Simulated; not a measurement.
# GaN (P6_3mc): V_Ga, q = +1

Aim: the structure, spin and electronic states of V_Ga in GaN (P6_3mc) with charge +1. The model is a cell of 72 host atoms with 1 Ga taken out.

Main program and level: unnamed code; plane-wave PAW DFT, r2SCAN; relaxation and single points of a defect supercell at fixed charge in a uniform background.

## 1. The starting structure

The cell holds 71 atoms: 35 Ga and 36 N. Cell: a = 9.550 Å, b = 9.550 Å, c = 10.368 Å, α = 90.0°, β = 90.0°, γ = 120.0°. It derives from GaN (space group P6_3mc). Nearest the centre at fractional (0.444, 0.556, 0.500): N11 at 1.95 Å, N42 at 1.95 Å, N34 at 1.95 Å, N39 at 1.95 Å, Ga44 at 3.18 Å, Ga13 at 3.18 Å, Ga36 at 3.18 Å, Ga9 at 3.18 Å. The cell carries charge +1.

Structure file:

```xyz
71
Lattice="9.5498 0.0000 0.0000 -4.7749 8.2704 0.0000 0.0000 0.0000 10.3677" Properties=species:S:1:pos:R:3 pbc="T T T"
Ga    1.5916    0.9189    2.5873
Ga    0.0000    1.8379    5.1792
N     1.5916    0.9189    4.5405
N     0.0000    1.8379    1.9486
Ga    1.5916    0.9189    7.7711
Ga    0.0000    1.8379   10.3630
N     1.5916    0.9189    9.7243
N     0.0000    1.8379    7.1324
Ga    0.0000    3.6757    2.5873
Ga   -1.5916    4.5947    5.1792
N     0.0000    3.6757    4.5405
N    -1.5916    4.5947    1.9486
Ga    0.0000    3.6757    7.7711
Ga   -1.5916    4.5947   10.3630
N     0.0000    3.6757    9.7243
N    -1.5916    4.5947    7.1324
Ga   -1.5916    6.4325    2.5873
Ga   -3.1833    7.3515    5.1792
N    -1.5916    6.4325    4.5405
N    -3.1833    7.3515    1.9486
Ga   -1.5916    6.4325    7.7711
Ga   -3.1833    7.3515   10.3630
N    -1.5916    6.4325    9.7243
N    -3.1833    7.3515    7.1324
Ga    4.7749    0.9189    2.5873
Ga    3.1833    1.8379    5.1792
N     4.7749    0.9189    4.5405
N     3.1833    1.8379    1.9486
Ga    4.7749    0.9189    7.7711
Ga    3.1833    1.8379   10.3630
N     4.7749    0.9189    9.7243
N     3.1833    1.8379    7.1324
Ga    3.1833    3.6757    2.5873
N     3.1833    3.6757    4.5405
N     1.5916    4.5947    1.9486
Ga    3.1833    3.6757    7.7711
Ga    1.5916    4.5947   10.3630
N     3.1833    3.6757    9.7243
N     1.5916    4.5947    7.1324
Ga    1.5916    6.4325    2.5873
Ga    0.0000    7.3515    5.1792
N     1.5916    6.4325    4.5405
N     0.0000    7.3515    1.9486
Ga    1.5916    6.4325    7.7711
Ga    0.0000    7.3515   10.3630
N     1.5916    6.4325    9.7243
N     0.0000    7.3515    7.1324
Ga    7.9582    0.9189    2.5873
Ga    6.3665    1.8379    5.1792
N     7.9582    0.9189    4.5405
N     6.3665    1.8379    1.9486
Ga    7.9582    0.9189    7.7711
Ga    6.3665    1.8379   10.3630
N     7.9582    0.9189    9.7243
N     6.3665    1.8379    7.1324
Ga    6.3665    3.6757    2.5873
Ga    4.7749    4.5947    5.1792
N     6.3665    3.6757    4.5405
N     4.7749    4.5947    1.9486
Ga    6.3665    3.6757    7.7711
Ga    4.7749    4.5947   10.3630
N     6.3665    3.6757    9.7243
N     4.7749    4.5947    7.1324
Ga    4.7749    6.4325    2.5873
Ga    3.1833    7.3515    5.1792
N     4.7749    6.4325    4.5405
N     3.1833    7.3515    1.9486
Ga    4.7749    6.4325    7.7711
Ga    3.1833    7.3515   10.3630
N     4.7749    6.4325    9.7243
N     3.1833    7.3515    7.1324
```

Screening for the image-charge correction: ε∞ = (5.83, 5.83, 6.02), ε0 = (10.10, 10.10, 11.19), computed on the host (DFPT, PBEsol, on the r2SCAN cell), and a cell off the functional's own equilibrium shifts the ionic part.

The cell's shortest repeat is 9.5 Å.

## 2. Relaxing the atoms, r2SCAN

Random displacements of about 0.05 Å break the site symmetry at the start, so that the relaxation can reach a distorted minimum if there is one. Forces are taken at one point at (¼, ¼, ¼). The cell holds 1 electron fewer than the neutral one, with a uniform background that keeps it neutral on the whole.

qp1.relax/input.yaml

```yaml
crystal:
  lattice:
    - [3.18327254, 0.0, 0.0]
    - [-1.59163627, 2.75679489, 0.0]
    - [0.0, 0.0, 5.18383161]
  atoms:
    - { symbol: Ga, position: [0.66666667, 0.33333333, 0.49910624] }
    - { symbol: Ga, position: [0.33333333, 0.66666667, 0.99910624] }
    - { symbol: "N", position: [0.66666667, 0.33333333, 0.87589376] }
    - { symbol: "N", position: [0.33333333, 0.66666667, 0.37589376] }
  supercell: [3, 3, 2]
  defects: [{ vacancy: 33 }]
total_charge: 1
basis:
  ecutwfc: 500
  xc_grid: 2
hamiltonian:
  xc: r2scan
  pseudopotentials: { kind: paw, paw: { folder: soft_1 } }
kpoints:
  mp_grid: { grid: [1, 1, 1], shift: [0.25, 0.25, 0.25] }
scf:
  occupations: { method: fixed }
  max_iter: 100
output:
  forces: true
  charged_corrections: { epsilon: [5.83, 5.83, 6.02], static_epsilon: [10.1, 10.1, 11.19] }
relax:
  f_tol: 0.02
  max_steps: 80
  random_displacement: { amplitude: 0.05, seed: 3556 }
checkpoint:
  write: "../qp1.relax.run"
  compress: false
  write_wavefunctions: true
  write_every: 100000
```

On the command line:

```console
$ dft run input.yaml --threads 8 --pin off --max-ram 15073MiB --backend cpu --events-out ev --progress --plain --runs-dir out
```

Numbers of over 12 decimals in the logs are rounded to 6 here.

Log:

```text
[... repeated set-up lines and file paths are left out, and long positions are rounded to six places ...]
Engine: dft, aarch64-unknown-linux-gnu
Pseudopotentials: kind: paw
Pseudopotential: Ga, paw, valence charge 13, recommended cutoff 500 eV (meta_gga), soft_1/Ga.paw
Pseudopotential: N, paw, valence charge 5, recommended cutoff 500 eV (meta_gga), soft_1/N.paw
Functional definition: r2SCAN
  parameter k0 = 0.174
  parameter k1 = 0.065
  parameter a1 = 4.9479
  exchange = r2scan_x(k0 = k0, k1 = k1, a1 = a1)
  correlation = r2scan_c
Crystal: 71 atoms, lattice volume = 818.845 Å³
Basis set: ecut = 500 eV, 20899 PW (Γ), exchange–correlation on 144×144×160 points (8 copies of the dense FFT grid, shifted against one another)
Bands: 388, of which v1, the nominal top of the filled ones, is band 317 counted from 1 (316 counted from 0)
Symmetry: 1 space group operations
k-points: 1
Non-local potential: Ga, projectors of the file, l = 0: 2, l = 1: 2, l = 2: 3, l = 3: 1
Non-local potential: N, projectors of the file, l = 0: 2, l = 1: 2, l = 2: 1
PAW form: soft (Blöchl's): semilocal exchange-correlation on the pseudo side does not see the compensation charge
PAW frozen core: Ga, regenerated for the run's functional (the file was generated under x = pbe(κ = 0.804, μ = 0.219515), c = pbe(β = 0.066725))
PAW frozen core: N, regenerated for the run's functional (the file was generated under x = pbe(κ = 0.804, μ = 0.219515), c = pbe(β = 0.066725))
PAW one-centre angular grid: Ga, 590 points (default); XC on 160 Gauss nodes
PAW one-centre angular grid: N, 302 points (default); XC on 160 Gauss nodes
Initial density: superposition of atomic densities (chi_scale 0.1, normalization cell, long waves kept (reshape's long-wave potential 0.27 eV rms))
Initial wavefunctions: pseudopotential atomic-orbital guess
Functional: x = r2scan, c = r2scan; τ floored in thin density (d = 2e-4 eV/Å³)
SCF iter   1: F=—  HF=-146579.112746 eV  |F-HF|=—  |Δ(HF+E_count)|=         —  Δρ=1.21e-1  dr2=9.71e1  dr2_τ=9.68e0  ethr=3.10e-3  ⟨swp⟩=4.0  Hψ=1011  notcnv=0  defer=69
preconditioner: auto → Resta (q_TF=auto, 2.614 Å⁻¹)  ε∞=4.4  [insulator: Δε(μ)=0.365 eV  Ē_g=17.843 eV  n_scr=236 (ndim 8)  ℏωp=32.7 eV  f_vac=0.000  ε∞_Penn≈4.4]
SCF iter   2: F=—  HF=-146560.538356 eV  |F-HF|=—  |Δ(HF+E_count)|=    1.86e1  Δρ=6.46e-2  dr2=3.37e1  dr2_τ=2.99e0  ethr=3.10e-3  ⟨swp⟩=3.0  Hψ=744  notcnv=0  defer=69
SCF iter   3: F=—  HF=-146564.664020 eV  |F-HF|=—  |Δ(HF+E_count)|=    4.13e0  Δρ=5.39e-2  dr2=3.22e1  dr2_τ=3.05e0  ethr=3.10e-3  ⟨swp⟩=3.0  Hψ=750  notcnv=0  defer=69
SCF iter   4: F=—  HF=-146560.278177 eV  |F-HF|=—  |Δ(HF+E_count)|=    4.39e0  Δρ=2.48e-2  dr2=7.34e0  dr2_τ=2.48e-1  ethr=3.10e-3  ⟨swp⟩=2.0  Hψ=441  notcnv=0  defer=69
SCF iter   5: F=—  HF=-146560.952005 eV  |F-HF|=—  |Δ(HF+E_count)|=   6.74e-1  Δρ=3.38e-2  dr2=1.45e1  dr2_τ=8.94e-1  ethr=1.16e-3  ⟨swp⟩=3.0  Hψ=644  notcnv=0  defer=69
SCF iter   6: F=—  HF=-146559.923920 eV  |F-HF|=—  |Δ(HF+E_count)|=    1.03e0  Δρ=1.79e-2  dr2=4.39e0  dr2_τ=1.73e-1  ethr=1.16e-3  ⟨swp⟩=2.0  Hψ=611  notcnv=0  defer=69
SCF iter   7: F=—  HF=-146559.678134 eV  |F-HF|=—  |Δ(HF+E_count)|=   2.46e-1  Δρ=8.59e-3  dr2=8.45e-1  dr2_τ=3.64e-2  ethr=6.92e-4  ⟨swp⟩=2.0  Hψ=425  notcnv=0  defer=68
SCF iter   8: F=—  HF=-146559.684575 eV  |F-HF|=—  |Δ(HF+E_count)|=   6.44e-3  Δρ=6.46e-3  dr2=5.72e-1  dr2_τ=2.38e-2  ethr=1.33e-4  ⟨swp⟩=2.0  Hψ=610  notcnv=0  defer=69
SCF iter   9: F=—  HF=-146559.667534 eV  |F-HF|=—  |Δ(HF+E_count)|=   1.70e-2  Δρ=3.07e-3  dr2=1.38e-1  dr2_τ=1.61e-3  ethr=9.02e-5  ⟨swp⟩=2.0  Hψ=327  notcnv=0  defer=69
SCF iter  10: F=—  HF=-146559.664790 eV  |F-HF|=—  |Δ(HF+E_count)|=   2.74e-3  Δρ=1.94e-3  dr2=4.77e-2  dr2_τ=2.71e-3  ethr=2.17e-5  ⟨swp⟩=2.0  Hψ=338  notcnv=0  defer=69
SCF iter  11: F=—  HF=-146559.662691 eV  |F-HF|=—  |Δ(HF+E_count)|=   2.10e-3  Δρ=5.93e-4  dr2=3.94e-3  dr2_τ=4.95e-4  ethr=7.52e-6  ⟨swp⟩=2.0  Hψ=333  notcnv=0  defer=69
SCF iter  12: F=—  HF=-146559.663077 eV  |F-HF|=—  |Δ(HF+E_count)|=   3.85e-4  Δρ=3.04e-4  dr2=1.00e-3  dr2_τ=2.14e-5  ethr=6.21e-7  ⟨swp⟩=1.0  Hψ=388  notcnv=0  defer=63
SCF iter  13: F=—  HF=-146559.663048 eV  |F-HF|=—  |Δ(HF+E_count)|=   2.82e-5  Δρ=9.38e-5  dr2=9.35e-5  dr2_τ=3.87e-6  ethr=1.58e-7  ⟨swp⟩=2.0  Hψ=326  notcnv=0  defer=63
SCF iter  14: F=-146559.663046 eV  HF=-146559.663047 eV  |F-HF|=1.01e-6  |Δ(HF+E_count)|=   1.45e-6  Δρ=2.22e-5  dr2=4.05e-6  dr2_τ=3.23e-7  ethr=1.58e-9  ⟨swp⟩=3.0  Hψ=1121  notcnv=0
SCF 1 converged in 14 iterations: F = -146559.663046 eV  dr2 = 4.05e-6
  greatest PAW one-centre occupation: 0.994 electrons in one spin orbital (limit 2), on the Ga atom at site 25 (counted from 0), in its partial waves of l = 2
relax step   1: F+E_penalty+E_count = -146559.66304593 eV  Δ(F+E_penalty+E_count) = +0.000e0 eV  max|allowed force component| = 1.578e0 eV/Å  Δτ_max = 0.0000 Å  (14 SCF iters, dr2 threshold 1.00e-5 eV, accepted)
[... the SCF cycles and remarks between the steps are left out from here to the last step ...]
relax step   2: F+E_penalty+E_count = -146561.28639939 eV  Δ(F+E_penalty+E_count) = -1.623e0 eV  max|allowed force component| = 9.784e-1 eV/Å  Δτ_max = 0.1615 Å  (11 SCF iters, dr2 threshold 1.00e-4 eV, accepted)
relax step   3: F+E_penalty+E_count = -146561.85813280 eV  Δ(F+E_penalty+E_count) = -5.717e-1 eV  max|allowed force component| = 1.205e-1 eV/Å  Δτ_max = 0.0964 Å  (10 SCF iters, dr2 threshold 5.98e-5 eV, accepted)
relax step   4: F+E_penalty+E_count = -146561.85486561 eV  Δ(F+E_penalty+E_count) = +3.267e-3 eV  max|allowed force component| = 1.617e-1 eV/Å  Δτ_max = 0.0429 Å  (12 SCF iters, dr2 threshold 9.08e-7 eV, rejected (line search))
SCF iter   1: F=—  HF=-146561.851943 eV  |F-HF|=—  |Δ(HF+E_count)|=         —  Δρ=2.97e-3  dr2=4.93e-2  dr2_τ=4.30e-2  ethr=6.14e-5  ⟨swp⟩=5.0  Hψ=878  notcnv=0  defer=69
SCF iter   2: F=—  HF=-146561.878673 eV  |F-HF|=—  |Δ(HF+E_count)|=   2.67e-2  Δρ=4.20e-3  dr2=2.44e-1  dr2_τ=1.25e-2  ethr=7.78e-6  ⟨swp⟩=2.0  Hψ=710  notcnv=0  defer=69  recentre
SCF iter   3: F=—  HF=-146561.870108 eV  |F-HF|=—  |Δ(HF+E_count)|=   8.57e-3  Δρ=2.34e-3  dr2=3.92e-2  dr2_τ=1.04e-3  ethr=7.78e-6  ⟨swp⟩=2.0  Hψ=611  notcnv=0  defer=69
SCF iter   4: F=—  HF=-146561.867849 eV  |F-HF|=—  |Δ(HF+E_count)|=   2.26e-3  Δρ=1.13e-3  dr2=4.46e-3  dr2_τ=2.33e-4  ethr=6.19e-6  ⟨swp⟩=2.0  Hψ=327  notcnv=0  defer=69
SCF iter   5: F=—  HF=-146561.867851 eV  |F-HF|=—  |Δ(HF+E_count)|=   1.28e-6  Δρ=3.28e-4  dr2=1.26e-3  dr2_τ=1.10e-4  ethr=7.03e-7  ⟨swp⟩=2.0  Hψ=612  notcnv=0  defer=69
SCF iter   6: F=—  HF=-146561.867860 eV  |F-HF|=—  |Δ(HF+E_count)|=   8.99e-6  Δρ=1.78e-4  dr2=3.30e-4  dr2_τ=1.39e-5  ethr=1.99e-7  ⟨swp⟩=2.0  Hψ=326  notcnv=0  defer=63
SCF iter   7: F=—  HF=-146561.867963 eV  |F-HF|=—  |Δ(HF+E_count)|=   1.03e-4  Δρ=1.85e-4  dr2=4.25e-4  dr2_τ=2.66e-5  ethr=5.21e-8  ⟨swp⟩=2.0  Hψ=608  notcnv=0  defer=63
SCF iter   8: F=—  HF=-146561.867971 eV  |F-HF|=—  |Δ(HF+E_count)|=   8.05e-6  Δρ=8.96e-5  dr2=7.79e-5  dr2_τ=2.79e-6  ethr=5.21e-8  ⟨swp⟩=2.0  Hψ=334  notcnv=0  defer=63
SCF iter   9: F=—  HF=-146561.868464 eV  |F-HF|=—  |Δ(HF+E_count)|=   4.93e-4  Δρ=4.71e-5  dr2=2.66e-5  dr2_τ=1.92e-6  ethr=1.23e-8  ⟨swp⟩=2.0  Hψ=369  notcnv=0  defer=63
SCF iter  10: F=—  HF=-146561.868462 eV  |F-HF|=—  |Δ(HF+E_count)|=   2.31e-6  Δρ=1.68e-5  dr2=2.82e-6  dr2_τ=9.07e-8  ethr=4.19e-9  ⟨swp⟩=2.0  Hψ=610  notcnv=0  defer=63
SCF iter  11: F=—  HF=-146561.868462 eV  |F-HF|=—  |Δ(HF+E_count)|=   8.70e-7  Δρ=1.58e-5  dr2=3.55e-6  dr2_τ=2.00e-7  ethr=4.45e-10  ⟨swp⟩=2.0  Hψ=609  notcnv=0  defer=63
SCF iter  12: F=—  HF=-146561.868462 eV  |F-HF|=—  |Δ(HF+E_count)|=   7.89e-9  Δρ=1.64e-5  dr2=3.94e-6  dr2_τ=1.98e-7  ethr=4.45e-10  ⟨swp⟩=2.0  Hψ=609  notcnv=0  defer=63
SCF iter  13: F=—  HF=-146561.868462 eV  |F-HF|=—  |Δ(HF+E_count)|=   1.26e-7  Δρ=4.95e-6  dr2=2.99e-7  dr2_τ=1.12e-8  ethr=4.45e-10  ⟨swp⟩=1.0  Hψ=325  notcnv=0  defer=63
SCF iter  14: F=-146561.868462 eV  HF=-146561.868462 eV  |F-HF|=1.51e-8  |Δ(HF+E_count)|=   1.41e-8  Δρ=1.41e-6  dr2=2.27e-8  dr2_τ=5.49e-10  ethr=1.58e-11  ⟨swp⟩=2.0  Hψ=1007  notcnv=0
SCF 5 converged in 14 iterations: F = -146561.868462 eV  dr2 = 2.27e-8
relax step   5: F+E_penalty+E_count = -146561.86846227 eV  Δ(F+E_penalty+E_count) = -1.033e-2 eV  max|allowed force component| = 1.966e-2 eV/Å  Δτ_max = 0.0206 Å  (14 SCF iters, accepted)
NSCF: frozen V_eff on 1 k-points
the band table was solved once a step of the walk had ended and its energy, with any forces and stress, was formed, with the checks that follow a solve (1489 applications of the Hamiltonian). They found nothing against the state; [...]
iter 1 solved again at ethr=3.56e-12 eV; its pass at ethr=3.10e-3 eV (dr2=2.26e-8 eV) is discarded
SCF iter   1: F=—  HF=-146561.868462 eV  |F-HF|=—  |Δ(HF+E_count)|=         —  Δρ=1.41e-6  dr2=2.25e-8  dr2_τ=5.51e-10  ethr=3.56e-12  ⟨swp⟩=2.0  Hψ=1285  notcnv=0
SCF iter   2: F=—  HF=-146561.868462 eV  |F-HF|=—  |Δ(HF+E_count)|=   6.20e-9  Δρ=3.02e-6  dr2=1.37e-7  dr2_τ=7.46e-9  ethr=3.55e-12  ⟨swp⟩=3.0  Hψ=993  notcnv=0  recentre
SCF iter   3: F=-146561.868462 eV  HF=-146561.868462 eV  |F-HF|=3.17e-9  |Δ(HF+E_count)|=   6.23e-9  Δρ=7.55e-7  dr2=6.39e-9  dr2_τ=3.64e-10  ethr=3.55e-12  ⟨swp⟩=1.0  Hψ=1001  notcnv=0
SCF 6 converged in 3 iterations: F = -146561.868462 eV  dr2 = 6.39e-9
NSCF: frozen V_eff on 1 k-points
the band table was solved once a step of the walk had ended and its energy, with any forces and stress, was formed, with the checks that follow a solve (1100 applications of the Hamiltonian). They found nothing against the state; [...]
SCF converged after 3 iterations
Free energy (F): -146561.868462 eV
Harris-Foulkes:  -146561.868462 eV  (|F-HF|=3.17e-9)
Internal energy: -146561.868462 eV  (E = F + TS)
E sigma→0 (E₀):  -146561.868462 eV
Fermi energy:    8.753825 eV
--- Per-component energies (eV) ---
  E_band       = -742.955938
  E_kinetic    = 8515.960414
  E_local      = -51735.378467  (includes V_loc(G=0)·N_el)
  E_nonlocal   = -1818.991259
  E_hartree    = 32412.459125
  E_xc         = -4097.811602
  E_vxc        = -4962.641246  (∫ρ·V_xc dr)
  E_paw        = -75074.722080  (= ΣΔE_a)
  E_vpaw       = -15838.765114  (= ΣTr[D̂ρ^β])
  E_aug_tail   = 0.000837  (compensation charges beyond the density's cutoff)
  E_vtau       = 271.940088  (kinetic-family band-sum trace: ∫τ·v_τ [+ j·A + Jᵃ·Aᵃ] dr)
  E_ewald      = -54739.463810
  E_core_change = -23.921620  (= ΣΔE_core)
  E_smearing   = -0.000000  (= −TS)
  E_closure    = 0.000000  (closes the sum)
  E_deformation_potential = 17.724640  (in the stress; not in F)
  Σ components = -146561.868462   (vs F -146561.868462, Δ=0.00e0)
--- Forces (eV/Å), atoms counted from 1 ---
  atom   1  Ga     0.00033198     0.00074836     0.00196042
  atom   2  Ga    -0.00493498     0.00134306    -0.00025259
  [... 6 atoms left out ...]
  atom   9  Ga    -0.00348951    -0.00450524    -0.00178396
  [... 1 atom left out ...]
  atom  11  N     -0.01210275    -0.00356144    -0.00652325
  [... 1 atom left out ...]
  atom  13  Ga     0.00763574     0.00082334    -0.00152988
  [... 19 atoms left out ...]
  atom  33  Ga     0.00300071    -0.00215092     0.00232439
  atom  34  N      0.00586937     0.00005729    -0.00574222
  [... 1 atom left out ...]
  atom  36  Ga    -0.00522907     0.00247417     0.00130596
  [... 2 atoms left out ...]
  atom  39  N     -0.00030380     0.00165771     0.01971410
  atom  40  Ga     0.00117357    -0.00042701     0.00087626
  [... 1 atom left out ...]
  atom  42  N     -0.00137305     0.00048208    -0.00218631
  [... 1 atom left out ...]
  atom  44  Ga    -0.00210883    -0.00314765    -0.00151520
  [... 27 atoms left out ...]
  max |Σ_I F_I| component: 2.83e-3 eV/Å
--- Charged-cell corrections in eV (Makov–Payne, q = +1.000 e, ε = [10.100, 10.100, 11.190]) ---
  F (periodic)     = -146561.868462  (uncorrected; the corrections below are reported, never added to it)
  E_corr1          = +0.209877  (monopole, q²α_M/2ε̄L, of the cell on which ε is isotropic)
  F Makov-Payne    = -146561.658585  (F + E_corr1; no measured alignment; for a localised charge, not one spread in a band: unchecked)
  no potential alignment in this run, which stands beside a crystal: run the host's input off dft write-host-input, and read the two finished runs by dft place-levels (neither reads a slab, a wire or a sheet, whose cell leaves a vacuum)
--- Band table (eV) ---
  k-point 0: bands = ["-7.4792", "-7.2903", "-7.2501", "-7.1842", [... 380 left out ...] "18.2177", "18.2673", "18.3255", "18.3755"]
--- Relaxed structure (5 steps of the walk, 4 accepted, 0 SCFs on fresh bases) ---
  F+E_penalty+E_count = -146561.86846227 eV   max|allowed force component| = 1.966e-2 eV/Å
  atoms:
    - { symbol: Ga, position: [0.222599, 0.111344, 0.248341] }
    - { symbol: Ga, position: [0.112803, 0.222411, 0.501137] }
    [... 6 atoms left out ...]
    - { symbol: Ga, position: [0.221776, 0.443671, 0.249809] }
    [... 1 atom left out ...]
    - { symbol: N, position: [0.196398, 0.432113, 0.432703] }
    [... 1 atom left out ...]
    - { symbol: Ga, position: [0.220622, 0.444161, 0.746822] }
    [... 19 atoms left out ...]
    - { symbol: Ga, position: [0.556405, 0.443906, 0.248847] }
    - { symbol: N, position: [0.569072, 0.432338, 0.432308] }
    [... 1 atom left out ...]
    - { symbol: Ga, position: [0.556574, 0.444455, 0.746702] }
    [... 2 atoms left out ...]
    - { symbol: N, position: [0.444941, 0.557226, 0.704677] }
    - { symbol: Ga, position: [0.556163, 0.777015, 0.250157] }
    [... 1 atom left out ...]
    - { symbol: N, position: [0.568496, 0.803219, 0.433509] }
    [... 1 atom left out ...]
    - { symbol: Ga, position: [0.557336, 0.780675, 0.747296] }
    [... 27 atoms left out ...]
```

It took 2 min on 8 threads of Arm Neoverse V2, shared host; peak memory 2.8 GiB.

Relaxation path:

```
step  energy less that of the first step (eV)  largest force component (eV/Å)
   1                                   0.0000                          1.5780
   2                                  -1.6234                          0.9784
   3                                  -2.1951                          0.1205
   4                                  -2.1918                          0.1617
   5                                  -2.2054                          0.0197
```

Relaxation step 4 was tried and not accepted.

The atoms that moved most (Å, from the sites as typed, ahead of the random displacement, the mean shift of all atoms taken out):

```
atom      dx      dy      dz  length
 N11  -0.188  -0.107  -0.053   0.223
 N34   0.187  -0.105  -0.057   0.222
 N42   0.002   0.205  -0.044   0.210
 N39  -0.003   0.009   0.175   0.175
Ga57  -0.012   0.034   0.024   0.044
Ga10   0.012   0.033   0.025   0.043
Ga26  -0.029  -0.008   0.024   0.038
Ga41  -0.017  -0.024   0.023   0.038
```

The largest force component ends at 0.0197 eV/Å, within the tolerance of 0.02 eV/Å. The energy fell by 2.21 eV, counted from the randomly displaced start.

The atoms nearest to the centre after the run:

```
atom  distance (Å)
 N39         2.127
 N42         2.160
 N34         2.165
 N11         2.165
Ga36         3.158
Ga13         3.162
Ga40         3.169
Ga10         3.171
Ga26         3.172
Ga57         3.172
Ga44         3.172
 Ga2         3.174
Ga41         3.176
 Ga9         3.177
Ga33         3.190
Ga65         3.191
```

(Continued in part 2 of 2.)

[Logs are printed without paths, hosts, clocks, repeated set-up lines and the standing remarks that a program may print on its own settings, such as how far it seeks lower states.]

[Hosts, paths, dates, database ids (printed as entryN), source tags and the programs' standing remarks are cut or masked in the printed files.]

[A defect's name tells the site on which it was built; relaxed atoms can leave that site.]

[For some hosts the program warned that the k-mesh of the response run may be too coarse for force constants and the static dielectric constant; such warnings are not shown here.]
